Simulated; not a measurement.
# Cu_Mg in MgF2 (P4_2/mnm), charge −1

Wanted: the geometry of Cu_Mg at charge −1 in MgF2 (P4_2/mnm), and the states that it brings. We take a cell of 72 host atoms with 1 Mg taken out and 1 Cu put in.

Main program and level: unnamed code; plane-wave PAW DFT, PBEsol; relaxation and single points of a defect supercell at fixed charge in a uniform background.

### 1. The starting structure

The cell holds 72 atoms: 23 Mg, 48 F and 1 Cu. Its edges and angles: a = 9.279 Å, b = 9.279 Å, c = 9.191 Å, α = 90.0°, β = 90.0°, γ = 90.0°. It derives from MgF2 (space group P4_2/mnm). Nearest the centre at fractional (0.500, 0.500, 0.667): Cu68 at 0.00 Å, F15 at 1.99 Å, F71 at 1.99 Å, F28 at 2.00 Å, F54 at 2.00 Å, F34 at 2.00 Å, F48 at 2.00 Å, Mg62 at 3.06 Å. The cell carries charge −1.

The host's dielectric constants go in as inputs: (2.03, 2.03, 2.06) for the electrons alone, (5.73, 5.73, 4.84) with the ions, from a response run on this crystal (DFPT, PBEsol) at that run's own cell.

The cell's shortest repeat is 9.2 Å.

### 2. Relaxation, PBEsol

Random displacements of about 0.05 Å break the site symmetry at the start, so that the relaxation can reach a distorted minimum if there is one. Forces are taken at one point at (¼, ¼, ¼). The cell holds 1 electron more than the neutral one, with a uniform background that keeps it neutral on the whole.

qm1.relax/input.yaml

```yaml
crystal:
  lattice:
    - [9.27873723, 0.0, 0.0]
    - [0.0, 9.27873723, 0.0]
    - [0.0, 0.0, 9.19092355]
  atoms:
    - { symbol: Mg, position: [0.25, 0.25, 0.16666667] }
    - { symbol: Mg, position: [0.0, 0.0, 0.0] }
    - { symbol: F, position: [0.34826869, 0.34826869, 0.0] }
    - { symbol: F, position: [0.40173131, 0.09826869, 0.16666667] }
    - { symbol: F, position: [0.15173131, 0.15173131, 0.0] }
    - { symbol: F, position: [0.09826869, 0.40173131, 0.16666667] }
    - { symbol: Mg, position: [0.25, 0.25, 0.5] }
    - { symbol: Mg, position: [0.0, 0.0, 0.33333333] }
    - { symbol: F, position: [0.34826869, 0.34826869, 0.33333333] }
    - { symbol: F, position: [0.40173131, 0.09826869, 0.5] }
    - { symbol: F, position: [0.15173131, 0.15173131, 0.33333333] }
    - { symbol: F, position: [0.09826869, 0.40173131, 0.5] }
    - { symbol: Mg, position: [0.25, 0.25, 0.83333333] }
    - { symbol: Mg, position: [0.0, 0.0, 0.66666667] }
    - { symbol: F, position: [0.34826869, 0.34826869, 0.66666667] }
    - { symbol: F, position: [0.40173131, 0.09826869, 0.83333333] }
    - { symbol: F, position: [0.15173131, 0.15173131, 0.66666667] }
    - { symbol: F, position: [0.09826869, 0.40173131, 0.83333333] }
    - { symbol: Mg, position: [0.25, 0.75, 0.16666667] }
    - { symbol: Mg, position: [0.0, 0.5, 0.0] }
    - { symbol: F, position: [0.34826869, 0.84826869, 0.0] }
    - { symbol: F, position: [0.40173131, 0.59826869, 0.16666667] }
    - { symbol: F, position: [0.15173131, 0.65173131, 0.0] }
    - { symbol: F, position: [0.09826869, 0.90173131, 0.16666667] }
    - { symbol: Mg, position: [0.25, 0.75, 0.5] }
    - { symbol: Mg, position: [0.0, 0.5, 0.33333333] }
    - { symbol: F, position: [0.34826869, 0.84826869, 0.33333333] }
    - { symbol: F, position: [0.40173131, 0.59826869, 0.5] }
    - { symbol: F, position: [0.15173131, 0.65173131, 0.33333333] }
    - { symbol: F, position: [0.09826869, 0.90173131, 0.5] }
    - { symbol: Mg, position: [0.25, 0.75, 0.83333333] }
    - { symbol: Mg, position: [0.0, 0.5, 0.66666667] }
    - { symbol: F, position: [0.34826869, 0.84826869, 0.66666667] }
    - { symbol: F, position: [0.40173131, 0.59826869, 0.83333333] }
    - { symbol: F, position: [0.15173131, 0.65173131, 0.66666667] }
    - { symbol: F, position: [0.09826869, 0.90173131, 0.83333333] }
    - { symbol: Mg, position: [0.75, 0.25, 0.16666667] }
    - { symbol: Mg, position: [0.5, 0.0, 0.0] }
    - { symbol: F, position: [0.84826869, 0.34826869, 0.0] }
    - { symbol: F, position: [0.90173131, 0.09826869, 0.16666667] }
    - { symbol: F, position: [0.65173131, 0.15173131, 0.0] }
    - { symbol: F, position: [0.59826869, 0.40173131, 0.16666667] }
    - { symbol: Mg, position: [0.75, 0.25, 0.5] }
    - { symbol: Mg, position: [0.5, 0.0, 0.33333333] }
    - { symbol: F, position: [0.84826869, 0.34826869, 0.33333333] }
    - { symbol: F, position: [0.90173131, 0.09826869, 0.5] }
    - { symbol: F, position: [0.65173131, 0.15173131, 0.33333333] }
    - { symbol: F, position: [0.59826869, 0.40173131, 0.5] }
    - { symbol: Mg, position: [0.75, 0.25, 0.83333333] }
    - { symbol: Mg, position: [0.5, 0.0, 0.66666667] }
    - { symbol: F, position: [0.84826869, 0.34826869, 0.66666667] }
    - { symbol: F, position: [0.90173131, 0.09826869, 0.83333333] }
    - { symbol: F, position: [0.65173131, 0.15173131, 0.66666667] }
    - { symbol: F, position: [0.59826869, 0.40173131, 0.83333333] }
    - { symbol: Mg, position: [0.75, 0.75, 0.16666667] }
    - { symbol: Mg, position: [0.5, 0.5, 0.0] }
    - { symbol: F, position: [0.84826869, 0.84826869, 0.0] }
    - { symbol: F, position: [0.90173131, 0.59826869, 0.16666667] }
    - { symbol: F, position: [0.65173131, 0.65173131, 0.0] }
    - { symbol: F, position: [0.59826869, 0.90173131, 0.16666667] }
    - { symbol: Mg, position: [0.75, 0.75, 0.5] }
    - { symbol: Mg, position: [0.5, 0.5, 0.33333333] }
    - { symbol: F, position: [0.84826869, 0.84826869, 0.33333333] }
    - { symbol: F, position: [0.90173131, 0.59826869, 0.5] }
    - { symbol: F, position: [0.65173131, 0.65173131, 0.33333333] }
    - { symbol: F, position: [0.59826869, 0.90173131, 0.5] }
    - { symbol: Mg, position: [0.75, 0.75, 0.83333333] }
    - { symbol: Cu, position: [0.5, 0.5, 0.66666667] }
    - { symbol: F, position: [0.84826869, 0.84826869, 0.66666667] }
    - { symbol: F, position: [0.90173131, 0.59826869, 0.83333333] }
    - { symbol: F, position: [0.65173131, 0.65173131, 0.66666667] }
    - { symbol: F, position: [0.59826869, 0.90173131, 0.83333333] }
  host:
    repeats: [2, 2, 3]
    atoms:
      - { symbol: Mg, position: [0.5, 0.5, 0.5] }
      - { symbol: Mg, position: [0.0, 0.0, 0.0] }
      - { symbol: F, position: [0.69653738, 0.69653738, 0.0] }
      - { symbol: F, position: [0.80346262, 0.19653738, 0.5] }
      - { symbol: F, position: [0.30346262, 0.30346262, 0.0] }
      - { symbol: F, position: [0.19653738, 0.80346262, 0.5] }
total_charge: -1
basis:
  ecutwfc: 420
  xc_grid: 2
hamiltonian:
  xc: pbesol
  pseudopotentials: { kind: paw, paw: { folder: soft_1 }, xc_functional: pbe }
kpoints:
  mp_grid: { grid: [1, 1, 1], shift: [0.25, 0.25, 0.25] }
scf:
  occupations: { method: fixed }
  max_iter: 80
output:
  forces: true
  charged_corrections:
    epsilon: [2.03, 2.03, 2.06]
    static_epsilon: [5.73, 5.73, 4.84]
    defect_position: [0.5, 0.5, 0.666667]
relax:
  f_tol: 0.02
  max_steps: 80
  random_displacement: { amplitude: 0.05, seed: 8518 }
checkpoint:
  write: "../qm1.relax.run"
  compress: false
  write_wavefunctions: true
  write_every: 100000
```

The run is started by

```bash
$ dft run input.yaml --threads 4 --pin off --max-ram 15073MiB --backend cpu --events-out ev --progress --plain --runs-dir out
```

Numbers of over 12 decimals in the logs are rounded to 6 here.

Output:

```text
[... repeated set-up lines and file paths are left out, and long positions are rounded to six places ...]
Engine: dft, aarch64-unknown-linux-gnu
Pseudopotentials: kind: paw
Pseudopotential: Mg, paw, valence charge 10, recommended cutoff 420 eV (normal), soft_1/Mg.paw
Pseudopotential: F, paw, valence charge 7, recommended cutoff 420 eV (normal), soft_1/F.paw
Pseudopotential: Cu, paw, valence charge 19, recommended cutoff 420 eV (normal), soft_1/Cu.paw
Functional definition: PBEsol
  exchange = pbesol_x
  correlation = pbesol_c
Crystal: 72 atoms, lattice volume = 791.292 Å³
Basis set: ecut = 420 eV, 15483 PW (Γ), exchange–correlation on 128×128×128 points (8 copies of the dense FFT grid, shifted against one another)
Bands: 365, of which v1, the nominal top of the filled ones, is band 293 counted from 1 (292 counted from 0)
Symmetry: 1 space group operations
k-points: 1
Non-local potential: Mg, projectors of the file, l = 0: 3, l = 1: 2, l = 2: 1
Non-local potential: F, projectors of the file, l = 0: 2, l = 1: 2, l = 2: 1
Non-local potential: Cu, projectors of the file, l = 0: 3, l = 1: 2, l = 2: 3, l = 3: 1
PAW form: soft (Blöchl's): semilocal exchange-correlation on the pseudo side does not see the compensation charge
PAW frozen core: Mg, regenerated for the run's functional, and the local potential with it (the file was generated under x = pbe(κ = 0.804, μ = 0.219515), c = pbe(β = 0.066725))
PAW frozen core: F, regenerated for the run's functional, and the local potential with it (the file was generated under x = pbe(κ = 0.804, μ = 0.219515), c = pbe(β = 0.066725))
PAW frozen core: Cu, regenerated for the run's functional, and the local potential with it (the file was generated under x = pbe(κ = 0.804, μ = 0.219515), c = pbe(β = 0.066725))
PAW one-centre angular grid: Mg, 110 points (default); XC on 64 Gauss nodes
PAW one-centre angular grid: F, 110 points (default); XC on 64 Gauss nodes
PAW one-centre angular grid: Cu, 590 points (default); XC on 64 Gauss nodes
Initial density: superposition of atomic densities (chi_scale 0.1, normalization cell, long waves kept (reshape's long-wave potential 0.24 eV rms))
Initial wavefunctions: pseudopotential atomic-orbital guess
Functional: x = pbesol(κ = 0.804, μ = 0.123457), c = pbesol(β = 0.046)
SCF iter   1: F=—  HF=-89128.648054 eV  |F-HF|=—  |Δ(HF+E_count)|=         —  Δρ=1.36e-1  dr2=1.02e2  ethr=3.10e-3  ⟨swp⟩=5.0  Hψ=1081  notcnv=0  defer=70
preconditioner: auto → Resta (q_TF=auto, 2.595 Å⁻¹)  ε∞=3.0  [insulator: Δε(μ)=5.833 eV  Ē_g=18.338 eV  n_scr=250 (ndim 8)  ℏωp=26.2 eV  f_vac=0.007  ε∞_Penn≈3.0]
SCF iter   2: F=—  HF=-89097.488382 eV  |F-HF|=—  |Δ(HF+E_count)|=    3.12e1  Δρ=4.76e-2  dr2=1.56e1  ethr=3.10e-3  ⟨swp⟩=4.0  Hψ=702  notcnv=0  defer=68
SCF iter   3: F=—  HF=-89093.804967 eV  |F-HF|=—  |Δ(HF+E_count)|=    3.68e0  Δρ=2.58e-2  dr2=6.05e0  ethr=2.67e-3  ⟨swp⟩=3.0  Hψ=693  notcnv=0  defer=68
SCF iter   4: F=—  HF=-89097.498341 eV  |F-HF|=—  |Δ(HF+E_count)|=    3.69e0  Δρ=1.58e-1  dr2=1.88e2  ethr=1.03e-3  ⟨swp⟩=3.0  Hψ=691  notcnv=0  defer=70  recentre
SCF iter   5: F=—  HF=-89092.931015 eV  |F-HF|=—  |Δ(HF+E_count)|=    4.57e0  Δρ=1.05e-2  dr2=1.38e0  ethr=1.03e-3  ⟨swp⟩=3.0  Hψ=689  notcnv=0  defer=70
SCF iter   6: F=—  HF=-89092.694557 eV  |F-HF|=—  |Δ(HF+E_count)|=   2.36e-1  Δρ=5.36e-3  dr2=2.87e-1  ethr=2.35e-4  ⟨swp⟩=2.0  Hψ=400  notcnv=0  defer=68
SCF iter   7: F=—  HF=-89092.694842 eV  |F-HF|=—  |Δ(HF+E_count)|=   2.85e-4  Δρ=5.71e-3  dr2=2.75e-1  ethr=4.91e-5  ⟨swp⟩=2.0  Hψ=398  notcnv=0  defer=70
SCF iter   8: F=—  HF=-89092.692179 eV  |F-HF|=—  |Δ(HF+E_count)|=   2.66e-3  Δρ=5.37e-3  dr2=2.31e-1  ethr=4.70e-5  ⟨swp⟩=2.0  Hψ=299  notcnv=0  defer=70
SCF iter   9: F=—  HF=-89092.680044 eV  |F-HF|=—  |Δ(HF+E_count)|=   1.21e-2  Δρ=4.11e-3  dr2=1.43e-1  ethr=3.94e-5  ⟨swp⟩=2.0  Hψ=299  notcnv=0  defer=70
SCF iter  10: F=—  HF=-89092.671234 eV  |F-HF|=—  |Δ(HF+E_count)|=   8.81e-3  Δρ=3.00e-3  dr2=7.58e-2  ethr=2.44e-5  ⟨swp⟩=2.0  Hψ=392  notcnv=0  defer=70
SCF iter  11: F=—  HF=-89092.664179 eV  |F-HF|=—  |Δ(HF+E_count)|=   7.05e-3  Δρ=1.11e-3  dr2=7.61e-3  ethr=1.29e-5  ⟨swp⟩=3.0  Hψ=306  notcnv=0  defer=70
SCF iter  12: F=—  HF=-89092.668696 eV  |F-HF|=—  |Δ(HF+E_count)|=   4.52e-3  Δρ=2.58e-3  dr2=4.80e-2  ethr=1.30e-6  ⟨swp⟩=2.0  Hψ=684  notcnv=0  defer=70
SCF iter  13: F=—  HF=-89092.665625 eV  |F-HF|=—  |Δ(HF+E_count)|=   3.07e-3  Δρ=5.17e-4  dr2=2.00e-3  ethr=1.30e-6  ⟨swp⟩=2.0  Hψ=591  notcnv=0  defer=70
SCF iter  14: F=—  HF=-89092.665532 eV  |F-HF|=—  |Δ(HF+E_count)|=   9.26e-5  Δρ=9.71e-5  dr2=8.84e-5  ethr=3.41e-7  ⟨swp⟩=2.0  Hψ=307  notcnv=0  defer=70
SCF iter  15: F=—  HF=-89092.665529 eV  |F-HF|=—  |Δ(HF+E_count)|=   3.56e-6  Δρ=5.75e-5  dr2=2.38e-5  ethr=1.51e-8  ⟨swp⟩=2.0  Hψ=564  notcnv=0  defer=70
SCF iter  16: F=-89092.665522 eV  HF=-89092.665528 eV  |F-HF|=5.29e-6  |Δ(HF+E_count)|=   1.02e-6  Δρ=2.61e-5  dr2=5.44e-6  ethr=1.71e-9  ⟨swp⟩=3.0  Hψ=955  notcnv=0
SCF 1 converged in 16 iterations: F = -89092.665522 eV  dr2 = 5.44e-6
  greatest PAW one-centre occupation: 1.001 electrons in one spin orbital (limit 2), on the Cu atom at site 67 (counted from 0), in its partial waves of l = 0
relax step   1: F+E_penalty+E_count = -89092.66552239 eV  Δ(F+E_penalty+E_count) = +0.000e0 eV  max|allowed force component| = 2.025e0 eV/Å  Δτ_max = 0.0000 Å  (16 SCF iters, dr2 threshold 1.00e-5 eV, accepted)
[... the SCF cycles and remarks between the steps are left out from here to the last step ...]
relax step   2: F+E_penalty+E_count = -89093.69625395 eV  Δ(F+E_penalty+E_count) = -1.031e0 eV  max|allowed force component| = 1.369e0 eV/Å  Δτ_max = 0.0725 Å  (7 SCF iters, dr2 threshold 1.00e-4 eV, accepted)
relax step   3: F+E_penalty+E_count = -89094.57934186 eV  Δ(F+E_penalty+E_count) = -8.831e-1 eV  max|allowed force component| = 3.621e-1 eV/Å  Δτ_max = 0.1639 Å  (6 SCF iters, dr2 threshold 1.00e-4 eV, accepted)
relax step   4: F+E_penalty+E_count = -89094.64219786 eV  Δ(F+E_penalty+E_count) = -6.286e-2 eV  max|allowed force component| = 5.779e-2 eV/Å  Δτ_max = 0.0394 Å  (6 SCF iters, dr2 threshold 9.17e-6 eV, accepted)
SCF iter   1: F=—  HF=-89094.648105 eV  |F-HF|=—  |Δ(HF+E_count)|=         —  Δρ=1.43e-3  dr2=9.39e-3  ethr=1.13e-5  ⟨swp⟩=5.0  Hψ=841  notcnv=0  defer=70
SCF iter   2: F=—  HF=-89094.645431 eV  |F-HF|=—  |Δ(HF+E_count)|=   2.67e-3  Δρ=7.15e-4  dr2=2.21e-3  ethr=1.60e-6  ⟨swp⟩=2.0  Hψ=662  notcnv=0  defer=70
SCF iter   3: F=—  HF=-89094.645026 eV  |F-HF|=—  |Δ(HF+E_count)|=   4.06e-4  Δρ=4.41e-4  dr2=8.50e-4  ethr=3.77e-7  ⟨swp⟩=3.0  Hψ=596  notcnv=0  defer=68
SCF iter   4: F=—  HF=-89094.644772 eV  |F-HF|=—  |Δ(HF+E_count)|=   2.53e-4  Δρ=7.84e-5  dr2=2.56e-5  ethr=1.45e-7  ⟨swp⟩=2.0  Hψ=590  notcnv=0  defer=68
SCF iter   5: F=—  HF=-89094.646378 eV  |F-HF|=—  |Δ(HF+E_count)|=   1.61e-3  Δρ=3.19e-5  dr2=4.56e-6  ethr=4.37e-9  ⟨swp⟩=2.0  Hψ=590  notcnv=0  defer=68
SCF iter   6: F=—  HF=-89094.646378 eV  |F-HF|=—  |Δ(HF+E_count)|=   2.27e-7  Δρ=6.45e-6  dr2=3.20e-7  ethr=7.77e-10  ⟨swp⟩=2.0  Hψ=566  notcnv=0  defer=68
SCF iter   7: F=-89094.646378 eV  HF=-89094.646378 eV  |F-HF|=8.63e-9  |Δ(HF+E_count)|=   6.29e-8  Δρ=2.32e-6  dr2=3.31e-8  ethr=1.71e-11  ⟨swp⟩=4.0  Hψ=1087  notcnv=0
SCF 5 converged in 7 iterations: F = -89094.646378 eV  dr2 = 3.31e-8
relax step   5: F+E_penalty+E_count = -89094.64637783 eV  Δ(F+E_penalty+E_count) = -4.180e-3 eV  max|allowed force component| = 1.470e-2 eV/Å  Δτ_max = 0.0150 Å  (7 SCF iters, accepted)
NSCF: frozen V_eff on 1 k-points
the band table was solved once a step of the walk had ended and its energy, with any forces and stress, was formed, with the checks that follow a solve (1455 applications of the Hamiltonian). They found nothing against the state; [...]
SCF converged after 7 iterations
Free energy (F): -89094.646378 eV
Harris-Foulkes:  -89094.646378 eV  (|F-HF|=8.63e-9)
Internal energy: -89094.646378 eV  (E = F + TS)
E sigma→0 (E₀):  -89094.646378 eV
Fermi energy:    8.155959 eV
--- Per-component energies (eV) ---
  E_band       = -10009.027814
  E_kinetic    = 11448.187822
  E_local      = -70642.249825  (includes V_loc(G=0)·N_el)
  E_nonlocal   = 9617.720736
  E_hartree    = 25215.959685
  E_xc         = -4353.797035
  E_vxc        = -5623.881399  (∫ρ·V_xc dr)
  E_paw        = -17982.117581  (= ΣΔE_a)
  E_vpaw       = -5240.760544  (= ΣTr[D̂ρ^β])
  E_aug_tail   = 0.030639  (compensation charges beyond the density's cutoff)
  E_ewald      = -42401.978102
  E_core_change = 3.597284  (= ΣΔE_core)
  E_smearing   = -0.000000  (= −TS)
  E_closure    = 0.000000  (closes the sum)
  E_deformation_potential = -12.857913  (in the stress; not in F)
  Σ components = -89094.646378   (vs F -89094.646378, Δ=0.00e0)
--- Forces (eV/Å), atoms counted from 1 ---
  atom   1  Mg    -0.00875225    -0.00915845     0.00026497
  atom   2  Mg     0.00352893    -0.00176807     0.01470199
  [... 12 atoms left out ...]
  atom  15  F      0.00816429     0.00685569     0.00117448
  [... 12 atoms left out ...]
  atom  28  F      0.00416980    -0.00171866    -0.00104759
  [... 5 atoms left out ...]
  atom  34  F      0.00484247    -0.00111572     0.00099271
  atom  35  F      0.00348292     0.00225365     0.00196814
  [... 12 atoms left out ...]
  atom  48  F     -0.00365793     0.00209137    -0.00219274
  [... 5 atoms left out ...]
  atom  54  F     -0.00322898     0.00296116     0.00201799
  [... 1 atom left out ...]
  atom  56  Mg    -0.00377686     0.00035594    -0.01420714
  [... 5 atoms left out ...]
  atom  62  Mg    -0.00400221     0.00098051     0.01175627
  [... 5 atoms left out ...]
  atom  68  Cu     0.00067805     0.00106933    -0.00089713
  [... 2 atoms left out ...]
  atom  71  F     -0.00808409    -0.00646216     0.00159011
  [... 1 atom left out ...]
  max |Σ_I F_I| component: 4.65e-5 eV/Å
--- Charged-cell corrections in eV (Makov–Payne, q = -1.000 e, ε = [5.730, 5.730, 4.840]) ---
  F (periodic)     = -89094.646378  (uncorrected; the corrections below are reported, never added to it)
  E_corr1          = +0.406973  (monopole, q²α_M/2ε̄L, of the cell on which ε is isotropic)
  F Makov-Payne    = -89094.239405  (F + E_corr1; no measured alignment; for a localised charge, not one spread in a band: unchecked)
  no potential alignment in this run, which stands beside a crystal: run the host's input off dft write-host-input, and read the two finished runs by dft place-levels (neither reads a slab, a wire or a sheet, whose cell leaves a vacuum)
--- Band table (eV) ---
  k-point 0: bands = ["-101.8048", "-68.3597", "-68.3586", "-68.3583", [... 357 left out ...] "17.8711", "17.9038", "17.9590", "17.9808"]
--- Relaxed structure (5 steps of the walk, 5 accepted, 0 SCFs on fresh bases) ---
  F+E_penalty+E_count = -89094.64637783 eV   max|allowed force component| = 1.470e-2 eV/Å
  atoms:
    - { symbol: Mg, position: [0.249959, 0.250005, 0.166597] }
    - { symbol: Mg, position: [-5.1828389405386475e-5, 3.6714096659824216e-5, -0.000154] }
    [... 12 atoms left out ...]
    - { symbol: F, position: [0.342122, 0.342213, 0.666517] }
    [... 12 atoms left out ...]
    - { symbol: F, position: [0.393585, 0.606417, 0.478157] }
    [... 5 atoms left out ...]
    - { symbol: F, position: [0.393439, 0.606252, 0.855107] }
    - { symbol: F, position: [0.148790, 0.654142, 0.666526] }
    [... 12 atoms left out ...]
    - { symbol: F, position: [0.606525, 0.393740, 0.478260] }
    [... 5 atoms left out ...]
    - { symbol: F, position: [0.606342, 0.393606, 0.854989] }
    [... 1 atom left out ...]
    - { symbol: Mg, position: [0.500015, 0.499983, -0.000882] }
    [... 5 atoms left out ...]
    - { symbol: Mg, position: [0.500021, 0.499977, 0.334184] }
    [... 5 atoms left out ...]
    - { symbol: Cu, position: [0.499815, 0.500039, 0.666637] }
    [... 2 atoms left out ...]
    - { symbol: F, position: [0.657787, 0.657713, 0.666596] }
    [... 1 atom left out ...]
```

Run time: 84 s. Hardware: 4 threads of Arm Neoverse V1, shared host; peak memory 1.9 GiB; 5.2 min of CPU time.

The steps of the relaxation:

```csv
step,energy less that of the first step (eV),largest force component (eV/Å)
1,0.0000,2.0247
2,-1.0307,1.3690
3,-1.9138,0.3621
4,-1.9767,0.0578
5,-1.9809,0.0147
```

The atoms that moved most (Å, from the sites as typed, ahead of the random displacement):

```csv
atom,dx,dy,dz,length
F34,-0.077,0.074,0.201,0.227
F28,-0.075,0.076,-0.200,0.227
F54,0.075,-0.075,0.200,0.226
F48,0.077,-0.074,-0.199,0.226
F23,-0.063,0.046,0.021,0.081
F27,-0.045,0.063,-0.021,0.080
F29,-0.063,0.046,-0.020,0.080
F21,-0.045,0.063,0.020,0.080
```

The largest force component ends at 0.0147 eV/Å, within the tolerance of 0.02 eV/Å. The energy fell by 1.98 eV, counted from the randomly displaced start.

Neighbours of Cu68 at the end:

```csv
atom,distance (Å)
F15,2.070
F71,2.071
F34,2.224
F28,2.224
F54,2.225
F48,2.225
Mg62,3.056
Mg56,3.056
```

(Continued in part 2 of 2.)

[Logs are printed without paths, hosts, clocks, repeated set-up lines and the standing remarks that a program may print on its own settings, such as how far it seeks lower states.]

[Hosts, paths, dates, database ids (printed as entryN), source tags and the programs' standing remarks are cut or masked in the printed files.]

[A defect's name tells the site on which it was built; relaxed atoms can leave that site.]

[For some hosts the program warned that the k-mesh of the response run may be too coarse for force constants and the static dielectric constant; such warnings are not shown here.]
